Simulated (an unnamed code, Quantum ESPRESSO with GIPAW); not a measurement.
# K2CO3: from the crystal structure to its NMR spectrum

The task is to compute NMR shifts of K2CO3 site by site and to simulate its spectra.

Calculated with Quantum ESPRESSO with GIPAW 8.0dev (patched build); DFT, PBEsol, plane-wave PAW (pslibrary 1.0.0 recipes), scalar-relativistic, GIPAW; a patched development version of the program.

### Step 1. Set-up

Symmetry: P6_3/mmc, No. 194, hexagonal system. The conventional cell has a = 5.742 Å, b = 5.742 Å, c = 6.816 Å, α = 90.00°, β = 90.00°, γ = 120.00°. Nearest to K lie 6 O at 2.64 Å. K has 6 O at 2.89 Å nearest. O has 1 C at 1.30 Å and 4 K at 2.64 to 2.89 Å nearest. C has 3 O at 1.30 Å nearest. Farther neighbours and most contacts between anions are not listed.

The cell is a computed entry of the Materials Project; it need not be the form that is stable at ambient conditions.

This structure had its atoms relaxed beforehand (DFT, PBEsol, plane-wave PAW (pslibrary 1.0.0 recipes), Quantum ESPRESSO with GIPAW), starting from the database entry, since shieldings follow bond lengths closely.

### Step 2. Ground state

GIPAW is a response on top of the ground state, so the wavefunctions come first. Their errors pass straight into the induced current, hence the tight threshold. No empty states are asked for: the response is solved without them. The mesh has a spacing of 0.26 Å⁻¹ at most. The PAW files were made with ld1.x from the pslibrary 1.0.0 recipes, with GIPAW reconstruction switched on.

File scf.in:

```
&control
  calculation = 'scf'
  prefix = 'x'
  outdir = './tmp/'
  pseudo_dir = './'
/
&system
  ibrav = 0
  nat = 12
  ntyp = 3
  ecutwfc = 55
  ecutrho = 330
  nbnd = 40
/
&electrons
  conv_thr = 1.0d-10
  mixing_beta = 0.7
  electron_maxstep = 100
/
ATOMIC_SPECIES
  K 39.098 K.pbesol-spn-kjpaw_psl.1.0.0-gipaw.UPF
  O 15.999 O.pbesol-n-kjpaw_psl.1.0.0-gipaw.UPF
  C 12.011 C.pbesol-n-kjpaw_psl.1.0.0-gipaw.UPF
CELL_PARAMETERS angstrom
  5.74212802 0.00000000 0.00000000
  -2.87106401 4.97282874 0.00000000
  0.00000000 0.00000000 6.81586195
ATOMIC_POSITIONS crystal
  K 0.00000000 0.00000000 0.00000000
  K 0.00000000 0.00000000 0.50000000
  K 0.33333333 0.66666667 0.25000000
  K 0.66666667 0.33333333 0.75000000
  O 0.79720902 0.20279098 0.25000000
  O 0.20279098 0.40558197 0.75000000
  O 0.20279098 0.79720902 0.75000000
  O 0.79720902 0.59441803 0.25000000
  O 0.40558197 0.20279098 0.25000000
  O 0.59441803 0.79720902 0.75000000
  C 0.66666667 0.33333333 0.25000000
  C 0.33333333 0.66666667 0.75000000
K_POINTS automatic
  5 5 4 0 0 0
```

The run is started by

```console
$ mpirun -np 4 pw.x -nk 4 -in scf.in > scf.out
```

The program printed:

```text
using ibrav=0 with symmetry is DISCOURAGED, use correct ibrav instead

     bravais-lattice index     =            0
     lattice parameter (alat)  =      10.8510  a.u.
     unit-cell volume          =    1313.3902 (a.u.)^3
     number of atoms/cell      =           12
     number of atomic types    =            3
     number of electrons       =        80.00
     number of Kohn-Sham states=           40
     kinetic-energy cutoff     =      55.0000  Ry
     charge density cutoff     =     330.0000  Ry
     scf convergence threshold =      1.0E-10
     mixing beta               =       0.7000
     number of iterations used =            8  plain     mixing
     Exchange-correlation= SLA-PW-PSX-PSC
                           (   1   4  10   8   0   0   0)
[...]
K                 9.00    39.09800     K ( 1.00)
     O                 6.00    15.99900     O ( 1.00)
     C                 4.00    12.01100     C ( 1.00)

     24 Sym. Ops., with inversion, found (12 have fractional translation)
[...]
number of k points=    15
[...]
Dense  grid:   132927 G-vectors     FFT dimensions: (  64,  64,  80)

     Smooth grid:    72433 G-vectors     FFT dimensions: (  54,  54,  64)

     Check: negative core charge=   -0.000005

     Initial potential from superposition of free atoms

     starting charge      79.9256, renormalised to      80.0000
     Starting wfcs are   64 randomized atomic wfcs

     Self-consistent Calculation

     iteration #  1     ecut=    55.00 Ry     beta= 0.70
     Davidson diagonalization with overlap
     ethr =  1.00E-02,  avg # of iterations =  2.0

     total energy              =    -727.97547068 Ry
     estimated scf accuracy    <       2.39200029 Ry

     iteration #  2     ecut=    55.00 Ry     beta= 0.70
     Davidson diagonalization with overlap
     ethr =  2.99E-03,  avg # of iterations =  6.3

     total energy              =    -729.02609879 Ry
     estimated scf accuracy    <       2.61715561 Ry

     iteration #  3     ecut=    55.00 Ry     beta= 0.70
     Davidson diagonalization with overlap
     ethr =  2.99E-03,  avg # of iterations =  2.0

     total energy              =    -728.77097550 Ry
     estimated scf accuracy    <       0.59911661 Ry

[...]
total energy              =    -729.41821085 Ry
[...]
iteration # 48     ecut=    55.00 Ry     beta= 0.70
     Davidson diagonalization with overlap
     ethr =  1.68E-11,  avg # of iterations =  5.1

     total energy              =    -729.41821085 Ry
     estimated scf accuracy    <          2.8E-09 Ry

     iteration # 49     ecut=    55.00 Ry     beta= 0.70
     Davidson diagonalization with overlap
     ethr =  3.50E-12,  avg # of iterations =  6.5

     End of self-consistent calculation
     [one-electron energies left out]

!    total energy              =    -729.41821085 Ry
     total all-electron energy =     -5863.251594 Ry
     estimated scf accuracy    <          8.0E-11 Ry

     The total energy is the sum of the following terms:
     one-electron contribution =    -182.50189690 Ry
     hartree contribution      =     129.89901385 Ry
     xc contribution           =     -98.29395381 Ry
     ewald contribution        =    -296.07385851 Ry
     one-center paw contrib.   =    -282.44751548 Ry

     convergence has been achieved in  49 iterations
[...]
JOB DONE.
```

Elapsed: 4.6 min, on 4 MPI ranks of Arm Neoverse V1, shared host; peak memory 1.1 GiB; 18 min of CPU time.

It converged in 49 cycles to an estimated accuracy of 8e-11 Ry, on 15 irreducible k-points.

### Step 3. Magnetic response

A uniform field breaks periodicity, so gipaw.x applies it as a wave of small q and takes the limit. It solves for the first-order states, builds the induced current and gets the field at each nucleus by Biot–Savart; the PAW spheres add what the smooth waves miss near the nuclei. pawproj makes the reconstruction use the PAW data sets' own projectors.

File nmr.in:

```
&inputgipaw
  job = 'nmr'
  prefix = 'x'
  tmp_dir = './tmp/'
  restart_mode = 'from_scratch'
  verbosity = 'low'
  q_gipaw = 0.01
  spline_ps = .true.
  conv_threshold = 1.0d-11
  use_nmr_macroscopic_shape = .false.
  pawproj(1) = .true.
  pawproj(2) = .true.
  pawproj(3) = .true.
/
```

The run is started by

```console
$ mpirun -np 4 gipaw.x -in nmr.in > nmr.out
```

The program printed:

```text
[banner, memory and clock lines left out]
[a note of our patched build left out]

     Parallelizing q-star over 1 images

     IMPORTANT: XC functional enforced from input :
     Exchange-correlation= PBESOL
                           (   1   4  10   8   0   0   0)
     Any further DFT definition will be discarded
     Please, verify this is what you really want

     Check: negative core charge=   -0.000005
[...]
projs nearly linearly dependent: l=0  n1,n2= 1, 2  s=  0.99583929
[...]
WARNING: some symmetry operations do not permute x, y and z, so the susceptibility and the shape term are
     wrong: all shieldings move alike (in wurtzite BN nosym gave 13 and 6 ppm more at 3 and 6 points an axis).
     Run pw.x with nosym, and raise the mesh until the susceptibility stays

     alpha_pv=     57.5083 eV

     spline_ps is .false., expect some extrapolation errors

     q-space interpolation up to    66.00 Rydberg

     GIPAW job: nmr
     NMR macroscopic correction: no
[...]
Computing the magnetic susceptibility     isolve=0    ethr=  0.1000E-10
     Starting from scratch
     k-point #    1 of    15      pool #  1    cpu time:       1.6
[...]
End of magnetic susceptibility calculation

     f-sum rule (1st term):
           -79.6261         -0.0000          0.0000
            -0.0000        -79.6261          0.0000
             0.0000          0.0000        -79.6533

     f-sum rule (2nd term):
            -1.3975          0.0000          0.0000
             0.0000         -1.3975          0.0000
             0.0000         -0.0000         -1.3702

     f-sum rule (should be   -81.0169):
           -81.0236         -0.0000          0.0000
            -0.0000        -81.0236          0.0000
             0.0000         -0.0000        -81.0235

[... susceptibilities left out ...]
     Contributions to the NMR chemical shifts: -------------------------------

     Macroscopic shape contribution in ppm:                    0.00
             0.0000          0.0000          0.0000
             0.0000          0.0000          0.0000
             0.0000          0.0000          0.0000

     Core contribution in ppm:

     Atom  1  K   pos: (  0.000000  0.000000  0.000000)  core sigma:        1192.38
     Atom  2  K   pos: (  0.000000  0.000000  0.593496)  core sigma:        1192.38
     Atom  3  K   pos: ( -0.000000  0.577350  0.296748)  core sigma:        1192.38
     Atom  4  K   pos: (  0.500000  0.288675  0.890244)  core sigma:        1192.38
     Atom  5  O   pos: (  0.695814  0.175622  0.296748)  core sigma:         270.50
     Atom  6  O   pos: ( -0.000000  0.351244  0.890244)  core sigma:         270.50
     Atom  7  O   pos: ( -0.195814  0.690403  0.890244)  core sigma:         270.50
     Atom  8  O   pos: (  0.500000  0.514781  0.296748)  core sigma:         270.50
     Atom  9  O   pos: (  0.304186  0.175622  0.296748)  core sigma:         270.50
     Atom 10  O   pos: (  0.195814  0.690403  0.890244)  core sigma:         270.50
     Atom 11  C   pos: (  0.500000  0.288675  0.296748)  core sigma:         199.99
     Atom 12  C   pos: ( -0.000000  0.577350  0.890244)  core sigma:         199.99

     Bare contribution in ppm:

     Atom  1  K   pos: (  0.000000  0.000000  0.000000)  bare sigma:         116.06
[...]
Atom  2  K   pos: (  0.000000  0.000000  0.593496)  bare sigma:         116.06
[...]
Atom  3  K   pos: ( -0.000000  0.577350  0.296748)  bare sigma:         121.63
[...]
Atom  4  K   pos: (  0.500000  0.288675  0.890244)  bare sigma:         121.63
[...]
Atom  5  O   pos: (  0.695814  0.175622  0.296748)  bare sigma:           9.85
[...]
Atom  6  O   pos: ( -0.000000  0.351244  0.890244)  bare sigma:           9.85
[...]
Atom  7  O   pos: ( -0.195814  0.690403  0.890244)  bare sigma:           9.85
[...]
Atom  8  O   pos: (  0.500000  0.514781  0.296748)  bare sigma:           9.85
[...]
Atom  9  O   pos: (  0.304186  0.175622  0.296748)  bare sigma:           9.85
[...]
Atom 10  O   pos: (  0.195814  0.690403  0.890244)  bare sigma:           9.85
[...]
Atom 11  C   pos: (  0.500000  0.288675  0.296748)  bare sigma:         -84.53
[...]
Atom 12  C   pos: ( -0.000000  0.577350  0.890244)  bare sigma:         -84.53
[...]
Diamagnetic contribution in ppm:

     Atom  1  K   pos: (  0.000000  0.000000  0.000000)  dia sigma:          -3.52
[...]
Atom  2  K   pos: (  0.000000  0.000000  0.593496)  dia sigma:          -3.52
[...]
Atom  3  K   pos: ( -0.000000  0.577350  0.296748)  dia sigma:          -3.52
[...]
Atom  4  K   pos: (  0.500000  0.288675  0.890244)  dia sigma:          -3.52
[...]
Atom  5  O   pos: (  0.695814  0.175622  0.296748)  dia sigma:          17.67
[...]
Atom  6  O   pos: ( -0.000000  0.351244  0.890244)  dia sigma:          17.67
[...]
Atom  7  O   pos: ( -0.195814  0.690403  0.890244)  dia sigma:          17.67
[...]
Paramagnetic contribution in ppm:

     Atom  1  K   pos: (  0.000000  0.000000  0.000000)  para sigma:        -261.51
[...]
Atom  2  K   pos: (  0.000000  0.000000  0.593496)  para sigma:        -261.51
[...]
Atom  3  K   pos: ( -0.000000  0.577350  0.296748)  para sigma:        -213.73
[...]
Atom  4  K   pos: (  0.500000  0.288675  0.890244)  para sigma:        -213.73
[...]
Atom  5  O   pos: (  0.695814  0.175622  0.296748)  para sigma:         -32.60
[...]
Atom  6  O   pos: ( -0.000000  0.351244  0.890244)  para sigma:         -32.60
[...]
Atom  7  O   pos: ( -0.195814  0.690403  0.890244)  para sigma:         -32.60
[...]
Atom  8  O   pos: (  0.500000  0.514781  0.296748)  para sigma:         -32.60
[...]
Atom  9  O   pos: (  0.304186  0.175622  0.296748)  para sigma:         -32.60
[...]
Atom 10  O   pos: (  0.195814  0.690403  0.890244)  para sigma:         -32.60
[...]
Atom 11  C   pos: (  0.500000  0.288675  0.296748)  para sigma:         -97.68
[...]
Atom 12  C   pos: ( -0.000000  0.577350  0.890244)  para sigma:         -97.68
[...]
Paramagnetic US occ-occ contribution in ppm:

     Atom  1  K   pos: (  0.000000  0.000000  0.000000)  para_oo sigma:          -1.10
[...]
Atom  2  K   pos: (  0.000000  0.000000  0.593496)  para_oo sigma:          -1.10
[...]
Atom  3  K   pos: ( -0.000000  0.577350  0.296748)  para_oo sigma:          -0.13
[...]
Atom  4  K   pos: (  0.500000  0.288675  0.890244)  para_oo sigma:          -0.13
[...]
Atom  5  O   pos: (  0.695814  0.175622  0.296748)  para_oo sigma:          -1.73
[...]
Atom  6  O   pos: ( -0.000000  0.351244  0.890244)  para_oo sigma:          -1.73
[...]
Atom  7  O   pos: ( -0.195814  0.690403  0.890244)  para_oo sigma:          -1.73
[...]
Atom  8  O   pos: (  0.500000  0.514781  0.296748)  para_oo sigma:          -1.73
[...]
Atom  9  O   pos: (  0.304186  0.175622  0.296748)  para_oo sigma:          -1.73
[...]
Atom 10  O   pos: (  0.195814  0.690403  0.890244)  para_oo sigma:          -1.73
[...]
Atom 11  C   pos: (  0.500000  0.288675  0.296748)  para_oo sigma:          -0.55
[...]
Atom 12  C   pos: ( -0.000000  0.577350  0.890244)  para_oo sigma:          -0.55
[...]
Paramagnetic US L_R Q_R contribution in ppm:

     Atom  1  K   pos: (  0.000000  0.000000  0.000000)  para_lq sigma:         105.25
[...]
Atom  2  K   pos: (  0.000000  0.000000  0.593496)  para_lq sigma:         105.25
[...]
Atom  3  K   pos: ( -0.000000  0.577350  0.296748)  para_lq sigma:         106.58
[...]
Atom  4  K   pos: (  0.500000  0.288675  0.890244)  para_lq sigma:         106.58
[...]
Atom  5  O   pos: (  0.695814  0.175622  0.296748)  para_lq sigma:        -217.37
[...]
Atom  6  O   pos: ( -0.000000  0.351244  0.890244)  para_lq sigma:        -217.37
[...]
Atom  7  O   pos: ( -0.195814  0.690403  0.890244)  para_lq sigma:        -217.37
[...]
Atom  8  O   pos: (  0.500000  0.514781  0.296748)  para_lq sigma:        -217.37
[...]
Atom  9  O   pos: (  0.304186  0.175622  0.296748)  para_lq sigma:        -217.37
[...]
Atom 10  O   pos: (  0.195814  0.690403  0.890244)  para_lq sigma:        -217.37
[...]
Atom 11  C   pos: (  0.500000  0.288675  0.296748)  para_lq sigma:         -28.96
[...]
Atom 12  C   pos: ( -0.000000  0.577350  0.890244)  para_lq sigma:         -28.96
[...]
Total NMR chemical shifts in ppm: ---------------------------------------
     (adopting the Simpson convention for anisotropy and asymmetry)-----------

     Atom  1  K   pos: (  0.000000  0.000000  0.000000)  Total sigma:        1147.56
          1143.2276          0.0000         -0.0000
             0.0000       1143.2276          0.0000
             0.0000          0.0000       1156.2250

     K       1    anisotropy:     13.00    eta:    0.0000
[...]
Atom  2  K   pos: (  0.000000  0.000000  0.593496)  Total sigma:        1147.56
[... its tensor is left out ...]
     Atom  3  K   pos: ( -0.000000  0.577350  0.296748)  Total sigma:        1203.22
          1213.6538         -0.0000         -0.0000
            -0.0000       1213.6538          0.0000
             0.0000          0.0000       1182.3381

     K       3    anisotropy:    -31.32    eta:    0.0000
[...]
Atom  4  K   pos: (  0.500000  0.288675  0.890244)  Total sigma:        1203.22
[... its tensor is left out ...]
     Atom  5  O   pos: (  0.695814  0.175622  0.296748)  Total sigma:          46.32
            22.2006        -50.5990         -0.0000
           -50.5990        -36.2261          0.0000
            -0.0000          0.0000        152.9925

     O       5    anisotropy:   -167.64    eta:    0.9089
[...]
Atom  6  O   pos: ( -0.000000  0.351244  0.890244)  Total sigma:          46.32
[... its tensor is left out ...]
     Atom  7  O   pos: ( -0.195814  0.690403  0.890244)  Total sigma:          46.32
[... its tensor is left out ...]
     Atom  8  O   pos: (  0.500000  0.514781  0.296748)  Total sigma:          46.32
[... its tensor is left out ...]
     Atom  9  O   pos: (  0.304186  0.175622  0.296748)  Total sigma:          46.32
[... its tensor is left out ...]
     Atom 10  O   pos: (  0.195814  0.690403  0.890244)  Total sigma:          46.32
[... its tensor is left out ...]
     Atom 11  C   pos: (  0.500000  0.288675  0.296748)  Total sigma:          -7.41
           -29.2971         -0.0000          0.0000
            -0.0000        -29.2971          0.0000
             0.0000          0.0000         36.3556

     C      11    anisotropy:     65.65    eta:    0.0000
[...]
Atom 12  C   pos: ( -0.000000  0.577350  0.890244)  Total sigma:          -7.41
[... its tensor is left out ...]
```

Elapsed: 23 min, on 4 MPI ranks; peak memory 0.64 GiB; 1.5 h of CPU time.

The f-sum rule is met to 0.0067 of 81.0 (0.008 %). Converged shieldings require that this miss be small, but a small miss does not prove them. gipaw.x warns that with these symmetry operations the susceptibility and the shape term are unreliable; the other terms are not touched.

From the symmetric part of each tensor, with principal values σ11 ≤ σ22 ≤ σ33: σ_iso is their mean, the span is σ33 − σ11 and the skew 3(σ_iso − σ22)/span. (gipaw.x prints an anisotropy in another convention.)

```
site  atom no.  atoms in cell  σ_iso (ppm)  span (ppm)   skew
K(1)         1              2       1147.6        13.0   1.00
K(2)         3              2       1203.2        31.3  -1.00
   O         5              6         46.3       218.4  -0.07
   C        11              2         -7.4        65.7   1.00
```

The macroscopic shape term is switched off. For a spherical sample the valence susceptibility of this run would add about 7 ppm to every site, a rough estimate, since the susceptibility converges slowly and lacks part of the PAW terms, above all in hexagonal and trigonal cells. Differences within the crystal don't depend on it, but shieldings of different compounds can't be compared to better than a few ppm without it.

An axis of order three or more runs through K(1), K(2) and C, so two principal values coincide and the skew is ±1. In this run the largest span is that of O (site symmetry mm2), with principal values -65.4, 51.4 and 153.0 ppm. On O the middle shielded direction lies along its short bond to C.

How the isotropic values are made up (ppm). The core part is that of the free atom's core; bare is the current of the smooth valence states; the last two are what the PAW spheres add to the diamagnetic and the paramagnetic current:

```
site    core   bare  reconstruction, dia  reconstruction, para
K(1)  1192.4  116.1                 -3.5                -157.4
K(2)  1192.4  121.6                 -3.5                -107.3
   O   270.5    9.9                 17.7                -251.7
   C   200.0  -84.5                  4.3                -127.2
```

(Part 1 of 2 ends here.)

[Banner, clock, file and message-heading lines were taken out of the pw.x and gipaw.x logs.]

[Logs are printed without paths, hosts, clocks, repeated set-up lines and the standing remarks that a program may print on its own settings, such as how far it seeks lower states.]

[Hosts, paths, dates, database ids (printed as entryN), source tags and the programs' standing remarks are cut or masked in the printed files.]

[Where no reference line passes its bar on scatter, no shift is given, so a measured shift of this compound may stand uncompared.]
